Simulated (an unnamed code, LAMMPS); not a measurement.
**What do other settings change for glassy 68TiO2-32SiO2 (mol %) (84 atoms)?**

Density of this cell: 2.97 g/cm³. The cell holds 84 atoms: 19 Ti, 9 Si and 56 O. Cell: a = 10.481 Å, b = 10.481 Å, c = 10.481 Å, α = 90.0°, β = 90.0°, γ = 90.0°. 84 atoms (19 Ti, 9 Si, 56 O) placed at random at 3.07 g/cm³, melted at 4000 K for 10 ps at fixed volume with the Morse and Coulomb pair potential with partial charges (Pedone, Malavasi, Menziani, Cormack and Segre, J. Phys. Chem. B 110, 11780 (2006)). Quenched from 4000 K to 300 K at 10 K/ps and fixed volume, held 10 ps at zero pressure.

Geometry: as built.

Reference run: Kohn-Sham DFT, PBE, PAW (set soft_2), plane waves (unnamed code), cutoff 420 eV, Γ point, fermi-dirac smearing of 0.05 eV.

```
r.m.s. force component                           : 1.13 eV/Å
pressure                                         : 8.035 GPa
gap (highest filled to lowest empty level) : 2.197 eV
SCF cycles                                       : 12
time                                             : 14 s on 4 threads of INTEL XEON PLATINUM 8581C at 2.10GHz (Emerald Rapids), shared host
```

Variants, in no order:
A. support functions low
B. charge +1 (smearing 0.025 eV, spin polarised)
C. cutoff 200 eV
D. dispersion D3(BJ)

Q: Order the variants from the smallest to the largest r.m.s. change of the forces.

A, D, B, C.

| variant | Δ force, r.m.s. (meV/Å) | share of r.m.s. force (%) |
| --- | --- | --- |
| A. support functions low | 1.70 | 0.150 |
| D. dispersion D3(BJ) | 5.23 | 0.463 |
| B. charge +1 (smearing 0.025 eV, spin polarised) | 277 | 24.6 |
| C. cutoff 200 eV | 740 | 65.5 |

[Logs are printed without paths, hosts, clocks, repeated set-up lines and the standing remarks that a program may print on its own settings, such as how far it seeks lower states.]

[Hosts, paths, dates, database ids (printed as entryN), source tags and the programs' standing remarks are cut or masked in the printed files.]
